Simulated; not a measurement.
**C_Mg (−1) in a 72-atom cell of MgF2 (P4_2/mnm)**

One charge state (−1) of a substitutional impurity in MgF2 (P4_2/mnm), run in a cell of 72 host atoms with 1 Mg taken out and 1 C put in.

Method: plane-wave PAW DFT, PBEsol; relaxation and single points of a defect supercell at fixed charge in a uniform background.

## 1. Set-up

The cell holds 72 atoms: 23 Mg, 48 F and 1 C. Cell: a = 9.279 Å, b = 9.279 Å, c = 9.191 Å, α = 90.0°, β = 90.0°, γ = 90.0°. It derives from MgF2 (space group P4_2/mnm). Nearest the centre at fractional (0.500, 0.500, 0.667): C68 at 0.00 Å, F15 at 1.99 Å, F71 at 1.99 Å, F28 at 2.00 Å, F54 at 2.00 Å, F34 at 2.00 Å, F48 at 2.00 Å, Mg62 at 3.06 Å. The cell carries charge −1.

Screening for the image-charge correction: ε∞ = (2.03, 2.03, 2.06), ε0 = (5.73, 5.73, 4.84), from a response run on this crystal (DFPT, PBEsol) at that run's own cell.

The cell's shortest repeat is 9.2 Å.

The run is spin-polarised, with the moment locked to 1 μB.

## 2. Relaxing the atoms, PBEsol

Each atom starts 0.05 Å or so off its site in a random direction: a symmetric start keeps its symmetry, and would miss off-centre moves and Jahn–Teller distortions. Forces are taken at one point at (¼, ¼, ¼). The cell holds 1 electron more than the neutral one, with a uniform background that keeps it neutral on the whole. The electron count is odd, so at least one spin is unpaired; this run locks the moment at 1 μB.

Input file qm1_M1.relax/input.yaml:

```yaml
crystal:
  lattice:
    - [9.27873723, 0.0, 0.0]
    - [0.0, 9.27873723, 0.0]
    - [0.0, 0.0, 9.19092355]
  atoms:
    - { symbol: Mg, position: [0.25, 0.25, 0.16666667] }
    - { symbol: Mg, position: [0.0, 0.0, 0.0] }
    - { symbol: F, position: [0.34826869, 0.34826869, 0.0] }
    - { symbol: F, position: [0.40173131, 0.09826869, 0.16666667] }
    - { symbol: F, position: [0.15173131, 0.15173131, 0.0] }
    - { symbol: F, position: [0.09826869, 0.40173131, 0.16666667] }
    - { symbol: Mg, position: [0.25, 0.25, 0.5] }
    - { symbol: Mg, position: [0.0, 0.0, 0.33333333] }
    - { symbol: F, position: [0.34826869, 0.34826869, 0.33333333] }
    - { symbol: F, position: [0.40173131, 0.09826869, 0.5] }
    - { symbol: F, position: [0.15173131, 0.15173131, 0.33333333] }
    - { symbol: F, position: [0.09826869, 0.40173131, 0.5] }
    - { symbol: Mg, position: [0.25, 0.25, 0.83333333] }
    - { symbol: Mg, position: [0.0, 0.0, 0.66666667] }
    - { symbol: F, position: [0.34826869, 0.34826869, 0.66666667] }
    - { symbol: F, position: [0.40173131, 0.09826869, 0.83333333] }
    - { symbol: F, position: [0.15173131, 0.15173131, 0.66666667] }
    - { symbol: F, position: [0.09826869, 0.40173131, 0.83333333] }
    - { symbol: Mg, position: [0.25, 0.75, 0.16666667] }
    - { symbol: Mg, position: [0.0, 0.5, 0.0] }
    - { symbol: F, position: [0.34826869, 0.84826869, 0.0] }
    - { symbol: F, position: [0.40173131, 0.59826869, 0.16666667] }
    - { symbol: F, position: [0.15173131, 0.65173131, 0.0] }
    - { symbol: F, position: [0.09826869, 0.90173131, 0.16666667] }
    - { symbol: Mg, position: [0.25, 0.75, 0.5] }
    - { symbol: Mg, position: [0.0, 0.5, 0.33333333] }
    - { symbol: F, position: [0.34826869, 0.84826869, 0.33333333] }
    - { symbol: F, position: [0.40173131, 0.59826869, 0.5] }
    - { symbol: F, position: [0.15173131, 0.65173131, 0.33333333] }
    - { symbol: F, position: [0.09826869, 0.90173131, 0.5] }
    - { symbol: Mg, position: [0.25, 0.75, 0.83333333] }
    - { symbol: Mg, position: [0.0, 0.5, 0.66666667] }
    - { symbol: F, position: [0.34826869, 0.84826869, 0.66666667] }
    - { symbol: F, position: [0.40173131, 0.59826869, 0.83333333] }
    - { symbol: F, position: [0.15173131, 0.65173131, 0.66666667] }
    - { symbol: F, position: [0.09826869, 0.90173131, 0.83333333] }
    - { symbol: Mg, position: [0.75, 0.25, 0.16666667] }
    - { symbol: Mg, position: [0.5, 0.0, 0.0] }
    - { symbol: F, position: [0.84826869, 0.34826869, 0.0] }
    - { symbol: F, position: [0.90173131, 0.09826869, 0.16666667] }
    - { symbol: F, position: [0.65173131, 0.15173131, 0.0] }
    - { symbol: F, position: [0.59826869, 0.40173131, 0.16666667] }
    - { symbol: Mg, position: [0.75, 0.25, 0.5] }
    - { symbol: Mg, position: [0.5, 0.0, 0.33333333] }
    - { symbol: F, position: [0.84826869, 0.34826869, 0.33333333] }
    - { symbol: F, position: [0.90173131, 0.09826869, 0.5] }
    - { symbol: F, position: [0.65173131, 0.15173131, 0.33333333] }
    - { symbol: F, position: [0.59826869, 0.40173131, 0.5] }
    - { symbol: Mg, position: [0.75, 0.25, 0.83333333] }
    - { symbol: Mg, position: [0.5, 0.0, 0.66666667] }
    - { symbol: F, position: [0.84826869, 0.34826869, 0.66666667] }
    - { symbol: F, position: [0.90173131, 0.09826869, 0.83333333] }
    - { symbol: F, position: [0.65173131, 0.15173131, 0.66666667] }
    - { symbol: F, position: [0.59826869, 0.40173131, 0.83333333] }
    - { symbol: Mg, position: [0.75, 0.75, 0.16666667] }
    - { symbol: Mg, position: [0.5, 0.5, 0.0] }
    - { symbol: F, position: [0.84826869, 0.84826869, 0.0] }
    - { symbol: F, position: [0.90173131, 0.59826869, 0.16666667] }
    - { symbol: F, position: [0.65173131, 0.65173131, 0.0] }
    - { symbol: F, position: [0.59826869, 0.90173131, 0.16666667] }
    - { symbol: Mg, position: [0.75, 0.75, 0.5] }
    - { symbol: Mg, position: [0.5, 0.5, 0.33333333] }
    - { symbol: F, position: [0.84826869, 0.84826869, 0.33333333] }
    - { symbol: F, position: [0.90173131, 0.59826869, 0.5] }
    - { symbol: F, position: [0.65173131, 0.65173131, 0.33333333] }
    - { symbol: F, position: [0.59826869, 0.90173131, 0.5] }
    - { symbol: Mg, position: [0.75, 0.75, 0.83333333] }
    - { symbol: C, position: [0.5, 0.5, 0.66666667] }
    - { symbol: F, position: [0.84826869, 0.84826869, 0.66666667] }
    - { symbol: F, position: [0.90173131, 0.59826869, 0.83333333] }
    - { symbol: F, position: [0.65173131, 0.65173131, 0.66666667] }
    - { symbol: F, position: [0.59826869, 0.90173131, 0.83333333] }
  host:
    repeats: [2, 2, 3]
    atoms:
      - { symbol: Mg, position: [0.5, 0.5, 0.5] }
      - { symbol: Mg, position: [0.0, 0.0, 0.0] }
      - { symbol: F, position: [0.69653738, 0.69653738, 0.0] }
      - { symbol: F, position: [0.80346262, 0.19653738, 0.5] }
      - { symbol: F, position: [0.30346262, 0.30346262, 0.0] }
      - { symbol: F, position: [0.19653738, 0.80346262, 0.5] }
total_charge: -1
basis:
  ecutwfc: 420
  xc_grid: 2
hamiltonian:
  xc: pbesol
  pseudopotentials: { kind: paw, paw: { folder: soft_1 }, xc_functional: pbe }
kpoints:
  mp_grid: { grid: [1, 1, 1], shift: [0.25, 0.25, 0.25] }
magnetization:
  spin_polarized: true
  initial_magnetization: 1
  spin_locking: { lock_magnetization: hard }
scf:
  occupations: { method: fixed }
  max_iter: 100
output:
  forces: true
  charged_corrections:
    epsilon: [2.03, 2.03, 2.06]
    static_epsilon: [5.73, 5.73, 4.84]
    defect_position: [0.5, 0.5, 0.666667]
relax:
  f_tol: 0.02
  max_steps: 80
  random_displacement: { amplitude: 0.05, seed: 8406 }
checkpoint:
  write: "../qm1_M1.relax.run"
  compress: false
  write_wavefunctions: true
  write_every: 100000
```

On the command line:

```bash
> dft run input.yaml --threads 4 --pin off --max-ram 15073MiB --backend cpu --events-out ev --progress --plain --runs-dir out
```

Numbers of over 12 decimals in the logs are rounded to 6 here.

The program printed:

```text
[... repeated set-up lines and file paths are left out, and long positions are rounded to six places ...]
Engine: dft, aarch64-unknown-linux-gnu
Pseudopotentials: kind: paw
Pseudopotential: Mg, paw, valence charge 10, recommended cutoff 420 eV (normal), soft_1/Mg.paw
Pseudopotential: F, paw, valence charge 7, recommended cutoff 420 eV (normal), soft_1/F.paw
Pseudopotential: C, paw, valence charge 4, recommended cutoff 420 eV (normal), soft_1/C.paw
Functional definition: PBEsol
  exchange = pbesol_x
  correlation = pbesol_c
Crystal: 72 atoms, lattice volume = 791.292 Å³
Basis set: ecut = 420 eV, 15483 PW (Γ), exchange–correlation on 128×128×128 points (8 copies of the dense FFT grid, shifted against one another)
Bands: 358, of which v1, the nominal top of the filled ones, is band 286 counted from 1 (285 counted from 0)
Symmetry: 1 space group operations
k-points: 1
Non-local potential: Mg, projectors of the file, l = 0: 3, l = 1: 2, l = 2: 1
Non-local potential: F, projectors of the file, l = 0: 2, l = 1: 2, l = 2: 1
Non-local potential: C, projectors of the file, l = 0: 2, l = 1: 2, l = 2: 1
PAW form: soft (Blöchl's): semilocal exchange-correlation on the pseudo side does not see the compensation charge
PAW frozen core: Mg, regenerated for the run's functional, and the local potential with it (the file was generated under x = pbe(κ = 0.804, μ = 0.219515), c = pbe(β = 0.066725))
PAW frozen core: F, regenerated for the run's functional, and the local potential with it (the file was generated under x = pbe(κ = 0.804, μ = 0.219515), c = pbe(β = 0.066725))
PAW frozen core: C, regenerated for the run's functional, and the local potential with it (the file was generated under x = pbe(κ = 0.804, μ = 0.219515), c = pbe(β = 0.066725))
PAW one-centre angular grid: Mg, 110 points (default); XC on 64 Gauss nodes
PAW one-centre angular grid: F, 110 points (default); XC on 64 Gauss nodes
PAW one-centre angular grid: C, 110 points (default); XC on 64 Gauss nodes
Initial density: superposition of atomic densities (chi_scale 0.1, normalization cell, long waves kept (reshape's long-wave potential 0.47 eV rms))
Starting moments: Σ|m| = 1 μB on 72 of 72 sites
Initial wavefunctions: pseudopotential atomic-orbital guess
Functional: x = pbesol(κ = 0.804, μ = 0.123457), c = pbesol(β = 0.046)
SCF iter   1: F=—  HF=-82770.087471 eV  |F-HF|=—  |Δ(HF+E_count)|=         —  Δρ=5.83e-2 (↑5.71e-2 ↓5.83e-2)  dr2=7.83e1  dr2_m=1.27e-2  M=1.000 μB ∫|m|=1.001 μB  β_m=0.30  ethr=3.10e-3  ⟨swp⟩=5.0  Hψ=2132  notcnv=0  defer=140
preconditioner: auto → Resta (q_TF=auto, 2.584 Å⁻¹)  ε∞=3.7  [insulator: Δε(μ)=1.169 eV  Ē_g=13.581 eV  n_scr=250 (ndim 8)  ℏωp=22.5 eV  f_vac=0.006  ε∞_Penn≈3.7]
spin=Collinear: Resta preconditioning applied to the charge; magnetization (m = ρ↑ − ρ↓) channel mixes plain (no charge-response kernel on spin).
SCF iter   2: F=—  HF=-82752.621125 eV  |F-HF|=—  |Δ(HF+E_count)|=    1.75e1  Δρ=3.43e-2 (↑3.31e-2 ↓3.43e-2)  dr2=3.15e1  dr2_m=9.02e-3  M=1.000 μB ∫|m|=1.003 μB  β_m=0.50  ethr=3.10e-3  ⟨swp⟩=2.0  Hψ=1302  notcnv=0  defer=132
SCF iter   3: F=—  HF=-82745.676347 eV  |F-HF|=—  |Δ(HF+E_count)|=    6.94e0  Δρ=2.01e-2 (↑2.01e-2 ↓1.02e-2)  dr2=7.03e0  dr2_m=5.52e-1  M=1.000 μB ∫|m|=1.071 μB  β_m=0.61  ethr=3.10e-3  ⟨swp⟩=3.0  Hψ=1303  notcnv=0  defer=139
SCF iter   4: F=—  HF=-82744.562839 eV  |F-HF|=—  |Δ(HF+E_count)|=    1.11e0  Δρ=8.45e-3 (↑8.45e-3 ↓5.80e-3)  dr2=1.39e0  dr2_m=1.18e-1  M=1.000 μB ∫|m|=1.060 μB  β_m=0.79  ethr=1.23e-3  ⟨swp⟩=3.0  Hψ=1067  notcnv=0  defer=140
SCF iter   5: F=—  HF=-82744.362953 eV  |F-HF|=—  |Δ(HF+E_count)|=   2.00e-1  Δρ=3.92e-3 (↑3.92e-3 ↓3.09e-3)  dr2=2.16e-1  dr2_m=7.62e-3  M=1.000 μB ∫|m|=1.057 μB  β_m=0.75  ethr=2.44e-4  ⟨swp⟩=3.0  Hψ=1079  notcnv=0  defer=141
SCF iter   6: F=—  HF=-82744.330807 eV  |F-HF|=—  |Δ(HF+E_count)|=   3.21e-2  Δρ=1.60e-3 (↑1.60e-3 ↓1.28e-3)  dr2=4.61e-2  dr2_m=2.44e-3  M=1.000 μB ∫|m|=1.052 μB  β_m=0.75  ethr=3.79e-5  ⟨swp⟩=2.0  Hψ=1075  notcnv=0  defer=141
SCF iter   7: F=—  HF=-82744.330173 eV  |F-HF|=—  |Δ(HF+E_count)|=   6.34e-4  Δρ=4.12e-4 (↑4.12e-4 ↓2.92e-4)  dr2=4.50e-3  dr2_m=1.53e-4  M=1.000 μB ∫|m|=1.050 μB  β_m=0.87  ethr=8.07e-6  ⟨swp⟩=3.0  Hψ=897  notcnv=0  defer=141
SCF iter   8: F=—  HF=-82744.333805 eV  |F-HF|=—  |Δ(HF+E_count)|=   3.63e-3  Δρ=1.42e-4 (↑1.42e-4 ↓1.23e-4)  dr2=3.71e-4  dr2_m=8.06e-6  M=1.000 μB ∫|m|=1.049 μB  β_m=0.81  ethr=7.88e-7  ⟨swp⟩=2.0  Hψ=953  notcnv=0  defer=141
SCF iter   9: F=—  HF=-82744.333857 eV  |F-HF|=—  |Δ(HF+E_count)|=   5.15e-5  Δρ=6.65e-5 (↑6.65e-5 ↓5.23e-5)  dr2=6.56e-5  dr2_m=2.57e-6  M=1.000 μB ∫|m|=1.049 μB  β_m=0.81  ethr=6.49e-8  ⟨swp⟩=2.0  Hψ=977  notcnv=0  defer=141
SCF iter  10: F=-82744.333879 eV  HF=-82744.333879 eV  |F-HF|=2.86e-7  |Δ(HF+E_count)|=   2.21e-5  Δρ=1.75e-5 (↑1.75e-5 ↓1.70e-5)  dr2=6.28e-6  dr2_m=1.83e-8  M=1.000 μB ∫|m|=1.049 μB  ethr=1.75e-9  ⟨swp⟩=2.0  Hψ=2169  notcnv=0
SCF 1 converged in 10 iterations: F = -82744.333879 eV  dr2 = 6.28e-6
  greatest PAW one-centre occupation: 1.000 electrons in one spin orbital (limit 2), on the Mg atom at site 48 (counted from 0), in its partial waves of l = 0
relax step   1: F+E_penalty+E_count = -82744.33387869 eV  Δ(F+E_penalty+E_count) = +0.000e0 eV  max|allowed force component| = 1.782e0 eV/Å  Δτ_max = 0.0000 Å  (10 SCF iters, dr2 threshold 1.00e-5 eV, accepted)
[... the SCF cycles and remarks between the steps are left out from here to the last step ...]
relax step   2: F+E_penalty+E_count = -82745.48071333 eV  Δ(F+E_penalty+E_count) = -1.147e0 eV  max|allowed force component| = 8.616e-1 eV/Å  Δτ_max = 0.1337 Å  (6 SCF iters, dr2 threshold 1.00e-4 eV, accepted)
relax step   3: F+E_penalty+E_count = -82746.07581401 eV  Δ(F+E_penalty+E_count) = -5.951e-1 eV  max|allowed force component| = 6.192e-1 eV/Å  Δτ_max = 0.1946 Å  (7 SCF iters, dr2 threshold 4.64e-5 eV, accepted)
relax step   4: F+E_penalty+E_count = -82746.19358991 eV  Δ(F+E_penalty+E_count) = -1.178e-1 eV  max|allowed force component| = 4.077e-1 eV/Å  Δτ_max = 0.2000 Å  (8 SCF iters, dr2 threshold 8.96e-5 eV, accepted)
relax step   5: F+E_penalty+E_count = -82746.26081034 eV  Δ(F+E_penalty+E_count) = -6.722e-2 eV  max|allowed force component| = 1.404e-1 eV/Å  Δτ_max = 0.0928 Å  (6 SCF iters, dr2 threshold 7.21e-5 eV, accepted)
relax step   6: F+E_penalty+E_count = -82746.26920110 eV  Δ(F+E_penalty+E_count) = -8.391e-3 eV  max|allowed force component| = 7.791e-2 eV/Å  Δτ_max = 0.0277 Å  (7 SCF iters, dr2 threshold 2.34e-6 eV, accepted)
[...]
relax step  10: F+E_penalty+E_count = -82746.41749780 eV  Δ(F+E_penalty+E_count) = -6.046e-2 eV  max|allowed force component| = 3.551e-1 eV/Å  Δτ_max = 0.1787 Å  (7 SCF iters, dr2 threshold 5.69e-5 eV, accepted)
relax step  11: F+E_penalty+E_count = -82746.43437379 eV  Δ(F+E_penalty+E_count) = -1.688e-2 eV  max|allowed force component| = 3.215e-1 eV/Å  Δτ_max = 0.1675 Å  (8 SCF iters, dr2 threshold 9.08e-5 eV, accepted)
relax step  12: F+E_penalty+E_count = -82746.45143681 eV  Δ(F+E_penalty+E_count) = -1.706e-2 eV  max|allowed force component| = 1.997e-1 eV/Å  Δτ_max = 0.0567 Å  (6 SCF iters, dr2 threshold 8.47e-5 eV, accepted)
relax step  13: F+E_penalty+E_count = -82746.47225421 eV  Δ(F+E_penalty+E_count) = -2.082e-2 eV  max|allowed force component| = 1.135e-1 eV/Å  Δτ_max = 0.1574 Å  (8 SCF iters, dr2 threshold 1.54e-5 eV, accepted)
relax step  14: F+E_penalty+E_count = -82746.47871958 eV  Δ(F+E_penalty+E_count) = -6.465e-3 eV  max|allowed force component| = 6.775e-2 eV/Å  Δτ_max = 0.0344 Å  (7 SCF iters, dr2 threshold 4.16e-6 eV, accepted)
relax step  15: F+E_penalty+E_count = -82746.48143207 eV  Δ(F+E_penalty+E_count) = -2.712e-3 eV  max|allowed force component| = 6.683e-2 eV/Å  Δτ_max = 0.0566 Å  (8 SCF iters, dr2 threshold 1.48e-6 eV, accepted)
relax step  16: F+E_penalty+E_count = -82746.48294607 eV  Δ(F+E_penalty+E_count) = -1.514e-3 eV  max|allowed force component| = 1.618e-2 eV/Å  Δτ_max = 0.0220 Å  (7 SCF iters, dr2 threshold 1.59e-6 eV, accepted)
iter 1 solved again at ethr=5.47e-12 eV; its pass at ethr=3.10e-3 eV (dr2=3.12e-8 eV) is discarded
SCF iter   1: F=—  HF=-82746.482946 eV  |F-HF|=—  |Δ(HF+E_count)|=         —  Δρ=2.26e-6 (↑1.97e-6 ↓2.26e-6)  dr2=3.12e-8  dr2_m=1.90e-8  M=1.000 μB ∫|m|=1.057 μB  β_m=0.30  ethr=5.47e-12  ⟨swp⟩=1.0  Hψ=1740  notcnv=0  defer=132
iter 2 did not close the SCF: its close was put off for a magnetic moment that had not settled (scf_convergence_deferred on its scf_iter line)
SCF iter   2: F=-82746.482946 eV  HF=-82746.482946 eV  |F-HF|=2.12e-8  |Δ(HF+E_count)|=   1.30e-8  Δρ=1.65e-6 (↑1.43e-6 ↓1.65e-6)  dr2=9.81e-9  dr2_m=1.28e-8  M=1.000 μB ∫|m|=1.057 μB  β_m=0.57  ethr=5.46e-12  ⟨swp⟩=3.0  Hψ=1682  notcnv=0
iter 3 did not close the SCF: its close was put off for a magnetic moment that had not settled (scf_convergence_deferred on its scf_iter line)
SCF iter   3: F=-82746.482946 eV  HF=-82746.482946 eV  |F-HF|=2.90e-9  |Δ(HF+E_count)|=   2.55e-8  Δρ=7.74e-7 (↑6.76e-7 ↓7.74e-7)  dr2=2.72e-9  dr2_m=2.89e-9  M=1.000 μB ∫|m|=1.057 μB  β_m=0.64  ethr=1.72e-12  ⟨swp⟩=1.0  Hψ=1830  notcnv=0
SCF iter   4: F=-82746.482946 eV  HF=-82746.482946 eV  |F-HF|=1.02e-10  |Δ(HF+E_count)|=   5.78e-9  Δρ=1.55e-7 (↑1.55e-7 ↓1.27e-7)  dr2=9.99e-11  dr2_m=8.67e-11  M=1.000 μB ∫|m|=1.057 μB  ethr=1.00e-12  ⟨swp⟩=1.0  Hψ=1696  notcnv=0
SCF 17 converged in 4 iterations: F = -82746.482946 eV  dr2 = 9.99e-11
relax step  17: F+E_penalty+E_count = -82746.48294610 eV  Δ(F+E_penalty+E_count) = -2.423e-8 eV  max|allowed force component| = 1.614e-2 eV/Å  Δτ_max = 0.0000 Å  (4 SCF iters, accepted)
NSCF: frozen V_eff on 1 k-points
the band table was solved once a step of the walk had ended and its energy, with any forces and stress, was formed, with the checks that follow a solve (2945 applications of the Hamiltonian). They found nothing against the state; [...]
SCF converged after 4 iterations
Magnetization: 1.0000 μB (286.0000 up, 285.0000 down)
Absolute magnetization: 1.0597 μB (∫|ρ↑−ρ↓|, with the PAW one-centre terms)
Spin contamination: 0.0042 ħ² per cell (⟨S²⟩ above its minimum at these occupations)
Per-site moments (μB) at R_I (Å): [(-1.5034865093799976e-6, 0.805567), (2.565748544792448e-7, 0.815623), (6.1711011054323105e-6, 0.824957), [... 69 left out ...]
Free energy (F): -82746.482946 eV
Harris-Foulkes:  -82746.482946 eV  (|F-HF|=1.02e-10)
Internal energy: -82746.482946 eV  (E = F + TS)
E sigma→0 (E₀):  -82746.482946 eV
Fermi energy:    6.576963 (↑ 6.576963, ↓ 4.134145) eV
--- Per-component energies (eV) ---
  E_band       = -9624.854869
  E_kinetic    = 11261.715251
  E_local      = -65697.232422  (includes V_loc(G=0)·N_el)
  E_nonlocal   = 8723.603292
  E_hartree    = 23075.859194
  E_xc         = -4332.093596
  E_vxc        = -5592.876749  (∫ρ·V_xc dr)
  E_paw        = -16278.180380  (= ΣΔE_a)
  E_vpaw       = -4471.812218  (= ΣTr[D̂ρ^β])
  E_aug_tail   = 0.030040  (compensation charges beyond the density's cutoff)
  E_ewald      = -39503.596507
  E_core_change = 3.412182  (= ΣΔE_core)
  E_smearing   = -0.000000  (= −TS)
  E_closure    = -0.000000  (closes the sum)
  E_deformation_potential = -12.680038  (in the stress; not in F)
  Σ components = -82746.482946   (vs F -82746.482946, Δ=0.00e0)
--- Forces (eV/Å), atoms counted from 1 ---
  atom   1  Mg    -0.00115391    -0.00083102     0.00191295
  atom   2  Mg    -0.00332131     0.00130015    -0.00025422
  [... 12 atoms left out ...]
  atom  15  F     -0.00197770    -0.00645701    -0.00019979
  [... 12 atoms left out ...]
  atom  28  F      0.00162812    -0.00470891     0.00699257
  [... 5 atoms left out ...]
  atom  34  F     -0.00265499    -0.00123023    -0.00591849
  atom  35  F      0.00151947     0.00015931     0.00095804
  [... 12 atoms left out ...]
  atom  48  F     -0.00131275    -0.00136074     0.00072457
  [... 5 atoms left out ...]
  atom  54  F     -0.00231061     0.00306181    -0.00022727
  [... 1 atom left out ...]
  atom  56  Mg     0.00426701    -0.00514305     0.01613561
  [... 5 atoms left out ...]
  atom  62  Mg     0.00301075     0.00433439     0.00399070
  [... 5 atoms left out ...]
  atom  68  C      0.00456794     0.01237346    -0.00662855
  [... 2 atoms left out ...]
  atom  71  F     -0.00840465    -0.00415652    -0.00127634
  [... 1 atom left out ...]
  max |Σ_I F_I| component: 1.53e-5 eV/Å
--- Charged-cell corrections in eV (Makov–Payne, q = -1.000 e, ε = [5.730, 5.730, 4.840]) ---
  F (periodic)     = -82746.482946  (uncorrected; the corrections below are reported, never added to it)
  E_corr1          = +0.406973  (monopole, q²α_M/2ε̄L, of the cell on which ε is isotropic)
  F Makov-Payne    = -82746.075973  (F + E_corr1; no measured alignment; for a localised charge, not one spread in a band: unchecked)
  no potential alignment in this run, which stands beside a crystal: run the host's input off dft write-host-input, and read the two finished runs by dft place-levels (neither reads a slab, a wire or a sheet, whose cell leaves a vacuum)
--- Band table (eV) ---
  k-point 0 ↑: bands = ["-68.8097", "-68.7922", "-68.7106", "-68.5423", [... 350 left out ...] "17.6440", "17.6643", "17.7286", "17.7708"]
  k-point 0 ↓: bands = ["-68.8097", "-68.7921", "-68.7107", "-68.5422", [... 350 left out ...] "17.6570", "17.6800", "17.7354", "17.7825"]
--- Relaxed structure (17 steps of the walk, 17 accepted, 0 SCFs on fresh bases) ---
  F+E_penalty+E_count = -82746.48294610 eV   max|allowed force component| = 1.614e-2 eV/Å
  atoms:
    - { symbol: Mg, position: [0.249617, 0.249546, 0.165519] }
    - { symbol: Mg, position: [0.000799, 0.001150, 0.001426] }
    [... 12 atoms left out ...]
    - { symbol: F, position: [0.335456, 0.341029, 0.667533] }
    [... 12 atoms left out ...]
    - { symbol: F, position: [0.372556, 0.606413, 0.439467] }
    [... 5 atoms left out ...]
    - { symbol: F, position: [0.426042, 0.622262, 0.840868] }
    - { symbol: F, position: [0.151820, 0.651783, 0.669199] }
    [... 12 atoms left out ...]
    - { symbol: F, position: [0.611252, 0.397401, 0.479812] }
    [... 5 atoms left out ...]
    - { symbol: F, position: [0.613002, 0.391532, 0.858436] }
    [... 1 atom left out ...]
    - { symbol: Mg, position: [0.509098, 0.490819, 0.000664] }
    [... 5 atoms left out ...]
    - { symbol: Mg, position: [0.501630, 0.492765, 0.335387] }
    [... 5 atoms left out ...]
    - { symbol: C, position: [0.481693, 0.577282, 0.682274] }
    [... 2 atoms left out ...]
    - { symbol: F, position: [0.639918, 0.658047, 0.681950] }
    [... 1 atom left out ...]
```

Run time: 8.3 min. Hardware: 4 threads of Arm Neoverse V1, shared host; peak memory 3.1 GiB; 33 min of CPU time.

(Part 1 of 2 ends here.)

[Logs are printed without paths, hosts, clocks, repeated set-up lines and the standing remarks that a program may print on its own settings, such as how far it seeks lower states.]

[Hosts, paths, dates, database ids (printed as entryN), source tags and the programs' standing remarks are cut or masked in the printed files.]

[A defect's name tells the site on which it was built; relaxed atoms can leave that site.]

[For some hosts the program warned that the k-mesh of the response run may be too coarse for force constants and the static dielectric constant; such warnings are not shown here.]
